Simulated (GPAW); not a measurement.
# LiH: plasmons and their dispersion

Wanted: the plasmon energy of LiH and how it moves with q. The cell comes from an older database entry, whose edges can differ from later determinations, mostly by under a per cent.

Main program and level: GPAW 26.7.0; DFT, PBE, plane-wave PAW (GPAW data sets), scalar-relativistic, RPA, finite momentum transfer.

The database entry behind the starting cell differs from later determinations by our own check (the deuteride, about 0.2 % short), so it need not match the best structure at ambient conditions.

## 1. Starting point

The structure is cubic, space group Fm-3m (No. 225). The conventional cell has a = 4.074 Å, b = 4.074 Å, c = 4.074 Å, α = 90.00°, β = 90.00°, γ = 90.00°. Li has 6 H at 2.04 Å nearest. H has 6 Li at 2.04 Å nearest. Farther neighbours are not listed.

## 2. Ground state

The self-consistent density comes first; it also tells whether there is a gap, which decides the occupations and the need for a Drude term.

This step: DFT, PBE, plane-wave PAW (GPAW data sets), scalar-relativistic, ground state (GPAW 26.7.0).

gs.py reads:

```python
from ase import Atoms
from ase.dft.bandgap import bandgap
from gpaw import GPAW, PW, FermiDirac

atoms = Atoms(['Li', 'H'],
              cell=[[0.000000000000, 2.036750000000, 2.036750000000],
                    [2.036750000000, 0.000000000000, 2.036750000000],
                    [2.036750000000, 2.036750000000, 0.000000000000]],
              scaled_positions=[[0.000000000000, 0.000000000000, 0.000000000000],
                                [0.500000000000, 0.500000000000, 0.500000000000]],
              pbc=[True, True, True])
atoms.calc = GPAW(mode=PW(500), xc='PBE', kpts={'size': (9, 9, 9), 'gamma': True},
                  occupations=FermiDirac(0.05), maxiter=150, txt='gs.txt')
print('energy (eV)', atoms.get_potential_energy())
print('Fermi level (eV)', atoms.calc.get_fermi_level())
print('valence electrons', atoms.calc.get_number_of_electrons())
print('gap (eV)', bandgap(atoms.calc, output=None)[0])
print('direct gap (eV)', bandgap(atoms.calc, direct=True, output=None)[0])
atoms.calc.write('gs.gpw')
```

On the command line:

```bash
$ OMP_NUM_THREADS=1 python gs.py
```

Numbers of over 12 decimals in the logs are rounded to 6 here.

Log:

```text
__  _  _
 | _ |_)|_||  |
 |__||  | ||/\| - 26.7.0

Versions:
  Python: 3.12.14
  ASE:    3.29.0
  Numpy:  2.5.5
  Scipy:  1.18.1
  Libxc:  7.0.0

Input parameters:
  mode=PW(ecut=500.0),
  kpts=MonkhorstPack(size=(9, 9, 9), gamma=True),
  maxiter=150,
  occupations=Occupations(name='fermi-dirac', width=0.05, fixmagmom=False),
  xc=XC(name='PBE')

Diagonalizing LCAO Hamiltonian
Converting LCAO to pw mode

[...]
|          1 |        15.091 |     0.000 |
|          2 |        17.137 |     0.000 |
|          3 |        17.137 |     0.000 |
|          4 |        17.137 |     0.000 |

Gap: 3.280 eV
Transition (v -> c):
  (s=0, k=29, n=0, [0.44, 0.44, -0.11]) -> (s=0, k=29, n=1, [0.44, 0.44, -0.11])
No difference between direct/indirect transitions

--- standard output ---
energy (eV) -6.097055
Fermi level (eV) 0.595337
valence electrons 2.0
gap (eV) 3.280426
direct gap (eV) 3.280426
[key lines of the parts left out:]
Converged in 8 steps
Free energy:      -6.097055
dipole moment: (-2.336718, -2.336718, -2.336718)  # |e|*Ang
```

It took 2.4 s on 1 thread of Arm Neoverse V2, shared host; peak memory 0.11 GiB.

Numbers from this step:

* energy: -6.097 eV
* Fermi energy: 0.5953 eV
* gap on the k-mesh: 3.280 eV
* direct gap on the mesh: 3.280 eV
* electrons: 2

There is a gap, 3.28 eV on this mesh (points off the mesh can give less).

## 3. Bands for the response

At the fixed density, many empty bands are solved on the mesh of the response, since the spectrum sums over them.

This step: DFT, PBE, plane-wave PAW (GPAW data sets), scalar-relativistic, bands at fixed density (GPAW 26.7.0).

nscf.py reads:

```python
from ase.dft.bandgap import bandgap
from gpaw import GPAW, FermiDirac

calc = GPAW('gs.gpw').fixed_density(kpts={'size': (15, 15, 15), 'gamma': True}, nbands=19, convergence={'bands': 13},
                                    occupations=FermiDirac(0.001), txt='nscf.txt')
print('gap (eV)', bandgap(calc, output=None)[0])
print('direct gap (eV)', bandgap(calc, direct=True, output=None)[0])
print('top band over the Fermi level (eV)', min(calc.get_eigenvalues(kpt=k)[12] for k in range(len(calc.get_ibz_k_points()))) - calc.get_fermi_level())
calc.write('full.gpw', mode='all')
```

On the command line:

```bash
$ OMP_NUM_THREADS=1 python nscf.py
```

Log:

```text
Diagonalizing LCAO Hamiltonian
Converting LCAO to pw mode
convergence criteria:
- Maximum integral of absolute [eigenst]ate change: 4e-08 eV^2 / valence electron
maximum number of iterations: 150

SCF iterations
|iter     |      energy | eigst |  dens |
|iter:   1||             | +3.74 |       |
|iter:   2||             | +1.82 |       |
|iter:   3||             | -1.06 |       |
|iter:   4||             | -3.11 |       |
|iter:   5||             | -5.43 |       |
|iter:   6||             | -6.76 |       |
|iter:   7||             | -7.67c|       |
SCF steps: 7
  __  _  _
 | _ |_)|_||  |
 |__||  | ||/\| - 26.7.0

Versions:
  Python: 3.12.14
  ASE:    3.29.0
  Numpy:  2.5.5
  Scipy:  1.18.1
  Libxc:  7.0.0

Input parameters:
  mode=PW(ecut=500.0),
  convergence={'bands': 13},
  gpts=array([15, 15, 15]),
  kpts=MonkhorstPack(size=(15, 15, 15), gamma=True),
  maxiter=150,
  nbands=19,
  occupations=Occupations(name='fermi-dirac', width=0.001, fixmagmom=False),
  parallel={},
  xc=XC(name='PBE')

--- standard output ---
gap (eV) 3.097547
direct gap (eV) 3.097547
top band over the Fermi level (eV) 29.519884
```

Wall time 10 s (1 thread); peak memory 0.14 GiB.

Numbers from this step:

| Item | Value |
| --- | --- |
| gap on the k-mesh | 3.098 eV |
| direct gap on the mesh | 3.098 eV |

## 4. Loss at finite momentum

At finite momentum transfer the loss function −Im 1/ε shows plasmons and single-particle transitions.

This step: DFT, PBE, plane-wave PAW (GPAW data sets), scalar-relativistic, RPA, finite momentum transfer (GPAW 26.7.0).

eels.py reads:

```python
import numpy as np
from gpaw.response.df import DielectricFunction

df = DielectricFunction('full.gpw', frequencies={'type': 'nonlinear', 'domega0': 0.03, 'omega2': 8},
                        ecut=60,
                        eta=0.1,
                        nbands=13,
                        txt='df.txt')
for i, q_c in enumerate([[0.1333333333, 0.0000000000, 0.0000000000], [0.2666666667, 0.0000000000, 0.0000000000], [0.5333333333, 0.0000000000, 0.0000000000]]):
    df.get_eels_spectrum(xc='RPA', q_c=np.array(q_c), filename=f'eels_{i}.csv')
```

On the command line:

```bash
$ OMP_NUM_THREADS=1 python eels.py
```

Log:

```text
Using integrator: PointIntegrator
NonLinearFrequencyDescriptor(from 0.000 to 52.232 eV, 471 points)
Nonperiodic BCs:  [False False False]
Using integrator: PointIntegrator
NonLinearFrequencyDescriptor(from 0.000 to 52.232 eV, 471 points)
Nonperiodic BCs:  [False False False]

Calculating chi0 body with:
    Ground state adapter containing:
    Number of spins: 1
    Number of kpoints: 3375
    Number of irreducible kpoints: 120
    Number of completely occupied states: 1
    Number of partially occupied states: 1

    Linear response parametrization:
    q_c: [0.1333333333, 0.0, 0.0]
    Number of frequency points: 471
    Planewave cutoff: 60.0
    Number of bands: 13
    Number of planewaves: 15
    Broadening (eta): 0.1

Integrating chi0 body.

Symmetries of q_c:
    Direct symmetries (Uq -> q): 6
    Indirect symmetries (TUq -> q): 0
In total 6 allowed symmetries.

680 groups of equivalent kpoints. 79.851852% reduction.

Integral kind: spectral function
```

It took 6.8 s on 1 thread; peak memory 0.14 GiB.

Read-outs, printed or worked out from the files:

```
centre of weight of the strongest loss peak in the window : 15.57 eV
```

The loss function −Im 1/ε(q,E) has structure finer than the step of the table below, so its rows give means over 1 eV, whole bins alone (the curve runs from 0 to 29.5 eV). Peaks (eV: height): q = 0.36 Å⁻¹ 11.3: 1.10, 14.8: 2.26, 15.5: 2.31, 16.2: 2.28; q = 0.71 Å⁻¹ 16.2: 2.08, 16.9: 2.04; q = 1.42 Å⁻¹ 12.3: 0.408, 17.0: 1.22, 17.6: 1.25, 20.2: 0.788, 22.3: 0.619.

The momentum lies along (-0.58, 0.58, 0.58); shown as far as the bands summed reach, 29 eV. Table of loss function −Im 1/ε(q,E) by energy loss; means over each step:

```tsv
energy loss (eV)	q = 0.36 Å⁻¹	q = 0.71 Å⁻¹	q = 1.42 Å⁻¹
1	0.00122	8.8e-4	4.8e-4
2	0.00288	0.00192	0.00104
3	0.00789	0.00353	0.00180
4	0.0810	0.00834	0.00326
5	0.142	0.0835	0.0149
6	0.161	0.189	0.0823
7	0.163	0.180	0.160
8	0.227	0.196	0.173
9	0.340	0.253	0.197
10	0.562	0.414	0.240
11	0.912	0.679	0.311
12	0.844	0.720	0.347
13	1.12	0.738	0.282
14	1.46	1.10	0.395
15	2.06	1.50	0.484
16	2.12	1.84	0.701
17	1.57	1.83	1.04
18	1.04	1.26	0.968
19	0.684	0.809	0.709
20	0.406	0.532	0.704
21	0.249	0.379	0.619
22	0.224	0.297	0.497
23	0.176	0.211	0.509
24	0.130	0.188	0.539
25	0.131	0.193	0.533
26	0.128	0.193	0.376
27	0.124	0.151	0.394
28	0.112	0.129	0.236
```

## 5. Results

- centre of weight of the strongest loss peak in the window (loss at finite momentum, q = 0.36 per Å): 15.6 eV

What this shows: At q = 0.36 Å⁻¹ the loss function has distinct maxima near 12.9 eV, 14.7 eV, 15.5 eV and 16.3 eV. Loss at finite momentum: the centre of weight of the main loss peak, taken over the points above half height, moves from 15.6 eV at q = 0.36 Å⁻¹ to 17.7 eV at 1.42 Å⁻¹. Heights and fine structure depend on the k-mesh and the broadening typed. The window ends at 29 eV, and stronger loss can lie above it. Excitons are missing, and the PBE gap sets the onset of loss too low as a rule.

[Machine, clock and banner lines and Python warnings are left out of the logs.]

[Logs are printed without paths, hosts, clocks, repeated set-up lines and the standing remarks that a program may print on its own settings, such as how far it seeks lower states.]

[Hosts, paths, dates, database ids (printed as entryN), source tags and the programs' standing remarks are cut or masked in the printed files.]
